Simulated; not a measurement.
# Magnetic state of NaCoO2 from several starts, part 2 of 2

Does NaCoO2 prefer parallel or opposed moments?

Plane-wave spin-polarised DFT; first run at PBE; each input names its own settings.

So far, largest site moment (μB): step 2 (order 1, typed as ferro ++) 1.49; step 3 (order 2, typed as antiferro q=(1/2,0,1/2) +−+−) 1.08; step 4 (start 3: antiferro +−) 1.29.

### Step 5. Run 4 (antiferro q=(0,1/2,0) +−+−)

Level of this step: PBE; plane-wave spin-polarised DFT, collinear, default PAW files, self-consistent single point.

This order needs a doubled cell of 16 atoms.

Input file input.yaml:

```yaml
crystal:
  lattice:
    - [2.8250553077, 0.0, 0.0]
    - [0.0, 9.4563060288, 0.0]
    - [0.0, 0.0, 6.3343530213]
  atoms:
    - { symbol: Na, position: [0.5, 0.0, 0.62668125] }
    - { symbol: Na, position: [0.5, 0.5, 0.62668125] }
    - { symbol: Na, position: [0.0, 0.25, 0.37331875] }
    - { symbol: Na, position: [0.0, 0.75, 0.37331875] }
    - { symbol: Co, position: [0.5, 0.0, 0.12207125], spin: 3.0 }
    - { symbol: Co, position: [0.5, 0.5, 0.12207125], spin: -3.0 }
    - { symbol: Co, position: [0.0, 0.25, 0.87792875], spin: 3.0 }
    - { symbol: Co, position: [0.0, 0.75, 0.87792875], spin: -3.0 }
    - { symbol: O, position: [0.5, 0.25, 0.08012025] }
    - { symbol: O, position: [0.5, 0.75, 0.08012025] }
    - { symbol: O, position: [0.0, 0.0, 0.91987975] }
    - { symbol: O, position: [0.0, 0.5, 0.91987975] }
    - { symbol: O, position: [0.5, 0.25, 0.67486175] }
    - { symbol: O, position: [0.5, 0.75, 0.67486175] }
    - { symbol: O, position: [0.0, 0.0, 0.32513825] }
    - { symbol: O, position: [0.0, 0.5, 0.32513825] }
magnetization:
  spin_polarized: true
kpoints:
  mp_grid: { grid: [8, 3, 4] }
hamiltonian:
  xc: pbe
scf:
  occupations: { method: fermi_dirac, width: 0.02 }
  lower_state_search: "off"
checkpoint:
  write: ground.run
  compress: false
  write_wavefunctions: false
  write_every: 100000
```

Launch:

```
$ dft run input.yaml --threads 4 --pin off --max-ram 8192MiB --backend cpu --events-out ev --progress --plain --runs-dir out
```

Numbers of over 12 decimals in the logs are rounded to 6 here.

The log of the run:

```text
[...]
Crystal: 16 atoms, lattice volume = 169.220 Å³
Basis set: ecut = 420 eV, 3323 PW (Γ)
Bands: 99, of which v1, the nominal top of the filled ones, is band 76 counted from 1 (75 counted from 0)
Symmetry: 4 space group operations
[...]
k-points: 35 of 96
[...]
Starting moments: Σ|m| = 12 μB on 4 of 16 sites
[...]
Free energy (F): -30988.962317 eV
[...]
Internal energy: -30988.948822 eV  (E = F + TS)
E sigma→0 (E₀):  -30988.955569 eV
Entropy (-TS):   -0.013495 eV (-0.843 meV/atom)
Fermi energy:    9.014035 eV
[...]
[key lines of the parts left out:]
SCF converged after 20 iterations
Magnetization: 0.0000 μB (76.0000 up, 76.0000 down)
```

Wall time 19 s (4 threads of Arm Neoverse V1, shared host); peak memory 1.1 GiB; 76 s of CPU time.

The run ends antiferromagnetic, with moments up to 1.37 μB, 28.2 meV an atom below the first run in free energy.

### Step 6. Start 5: antiferro q=(0,0,1/2) +−+−

This order needs a doubled cell of 16 atoms.

This run holds the same structure in another cell (b 9.456 → 4.728 Å, c 6.334 → 12.669 Å).

Input file input.yaml:

```yaml
crystal:
  lattice:
    - [2.8250553077, 0.0, 0.0]
    - [0.0, 4.7281530144, 0.0]
    - [0.0, 0.0, 12.6687060426]
  atoms:
    - { symbol: Na, position: [0.5, 0.0, 0.313340625] }
    - { symbol: Na, position: [0.5, 0.0, 0.813340625] }
    - { symbol: Na, position: [0.0, 0.5, 0.186659375] }
    - { symbol: Na, position: [0.0, 0.5, 0.686659375] }
    - { symbol: Co, position: [0.5, 0.0, 0.061035625], spin: 3.0 }
    - { symbol: Co, position: [0.5, 0.0, 0.561035625], spin: -3.0 }
    - { symbol: Co, position: [0.0, 0.5, 0.438964375], spin: 3.0 }
    - { symbol: Co, position: [0.0, 0.5, 0.938964375], spin: -3.0 }
    - { symbol: O, position: [0.5, 0.5, 0.040060125] }
    - { symbol: O, position: [0.5, 0.5, 0.540060125] }
    - { symbol: O, position: [0.0, 0.0, 0.459939875] }
    - { symbol: O, position: [0.0, 0.0, 0.959939875] }
    - { symbol: O, position: [0.5, 0.5, 0.337430875] }
    - { symbol: O, position: [0.5, 0.5, 0.837430875] }
    - { symbol: O, position: [0.0, 0.0, 0.162569125] }
    - { symbol: O, position: [0.0, 0.0, 0.662569125] }
magnetization:
  spin_polarized: true
kpoints:
  mp_grid: { grid: [8, 6, 2] }
hamiltonian:
  xc: pbe
scf:
  occupations: { method: fermi_dirac, width: 0.02 }
  lower_state_search: "off"
checkpoint:
  write: ground.run
  compress: false
  write_wavefunctions: false
  write_every: 100000
```

The log of the run:

```text
[...]
Crystal: 16 atoms, lattice volume = 169.220 Å³
Basis set: ecut = 420 eV, 3301 PW (Γ)
Bands: 99, of which v1, the nominal top of the filled ones, is band 76 counted from 1 (75 counted from 0)
Symmetry: 8 space group operations
[...]
k-points: 40 of 96
[...]
Starting moments: Σ|m| = 12 μB on 4 of 16 sites
[...]
Free energy (F): -30988.827071 eV
[...]
Internal energy: -30988.814070 eV  (E = F + TS)
E sigma→0 (E₀):  -30988.820571 eV
Entropy (-TS):   -0.013001 eV (-0.813 meV/atom)
Fermi energy:    9.029656 eV
[...]
[key lines of the parts left out:]
SCF converged after 19 iterations
Magnetization: 0.0000 μB (76.0000 up, 76.0000 down)
```

Elapsed: 17 s, on 4 threads; peak memory 1.2 GiB; 68 s of CPU time.

The run ends antiferromagnetic, with moments up to 1.29 μB, 19.8 meV an atom below the first run in free energy.

### Step 7. Energies of the orders

Lowest of the starts tried; no proof of the ground state. Ranking, by row:

| typed order | final state | order kept | energy over the lowest (meV an atom) | energy (meV a magnetic atom) | largest moment (μB) | net moment (μB a cell) | atoms |
| --- | --- | --- | --- | --- | --- | --- | --- |
| antiferro q=(0,1/2,0) +-+- | antiferromagnetic | yes | 0 | 0 | 1.372 | 0 | 16 |
| antiferro q=(0,0,1/2) +-+- | antiferromagnetic | yes | 8.453 | 33.81 | 1.293 | 0 | 16 |
| antiferro +- | antiferromagnetic | yes | 8.825 | 35.3 | 1.295 | 0 | 8 |
| ferro ++ | ferromagnetic | yes | 28.21 | 112.8 | 1.488 | 3.883 | 8 |
| antiferro q=(1/2,0,1/2) +-+- | antiferromagnetic | yes | 31.05 | 124.2 | 1.079 | 0 | 16 |

### Step 8. Check by the couplings

Couplings from a run on the lowest state (constrained moments), the nearest shells, then any above a tenth of the largest J:

| pair | distance (Å) | mean J (meV) | range within the shell (meV) |
| --- | --- | --- | --- |
| Co–Co | 2.83 | 25.2 | 0 |
| Co–Co | 3.16 | -5.71 | 0.36 |
| Co–Co | 4.73 | -13.9 | 0 |
| Co–Co | 5.09 | -0.815 | 0.37 |
| Co–Co | 5.51 | 0.838 | 0 |
| Co–Co | 5.52 | 0.117 | 0.027 |
| Co–Co | 5.65 | -0.345 | 0 |
| Co–Co | 6.33 | 0.0477 | 0 |

With E = −Σ J e·e over ordered pairs, summed pair by pair out to 9.55 Å, the orders cost (meV a magnetic atom):

| typed order | self-consistent | from the couplings |
| --- | --- | --- |
| antiferro q=(0,1/2,0) +-+- | 0.0 | 0.0 |
| antiferro q=(0,0,1/2) +-+- | 33.8 | 22.1 |
| antiferro +- | 35.3 | 23.5 |
| ferro ++ | 112.8 | 71.3 |
| antiferro q=(1/2,0,1/2) +-+- | 124.2 | 157.4 |

### Step 9. What came out

- lowest state found: antiferromagnetic (typed antiferro q=(0,1/2,0) +−+−)
- largest site moment in that state: 1.37 μB
- net moment a cell in that state: 0 μB
- next state: antiferromagnetic, 33.8 meV a magnetic atom higher

In words: Of the runs that finished, the antiferromagnetic state from the start «antiferro q=(0,1/2,0) +−+−» lies lowest, with moments up to 1.37 μB, 34 meV a magnetic atom below the next, another antiferromagnetic state. A coupling run on the lowest state with moments reads a negative rotation (-45 meV a cell at q = (0.00, 0.00, 0.00) of its cell, a point of a coarse mesh), so another order, collinear or not, may lie lower; for orders in the ranking the self-consistent energies outweigh this reading. The couplings rank the orders as the self-consistent runs do; the largest miss is 41.6 meV, on an order at 113 meV.

Caveats: The k meshes of the cells are not all equivalent, which blurs small differences. Only free energies at a smearing of 0.02 eV are compared; with states at the Fermi level the differences shift at zero width. Only 5 distinct collinear end states were compared; further patterns, canted and longer-period orders are not in the ranking. The cell is a computed entry of a database, at its computed volume; whether it is the phase that this substance takes at low temperature was not checked, so the results belong to this structure alone. The program's own search for lower states was off in the run that this rests on. This state has no gap, for one spin at least. Whether the real crystal is a metal was not checked: correlation or a distortion that this level or cell lacks can open a gap in such compounds.

[Logs and program files are shortened in this print: banners, set-up blocks, solver, clock and traceback lines can be left out without a mark of their own.]

[Logs are printed without paths, hosts, clocks, repeated set-up lines and the standing remarks that a program may print on its own settings, such as how far it seeks lower states.]

[Hosts, paths, dates, database ids (printed as entryN), source tags and the programs' standing remarks are cut or masked in the printed files.]

[Where a cell is said to come from a database of computed structures, the database is the Materials Project.]
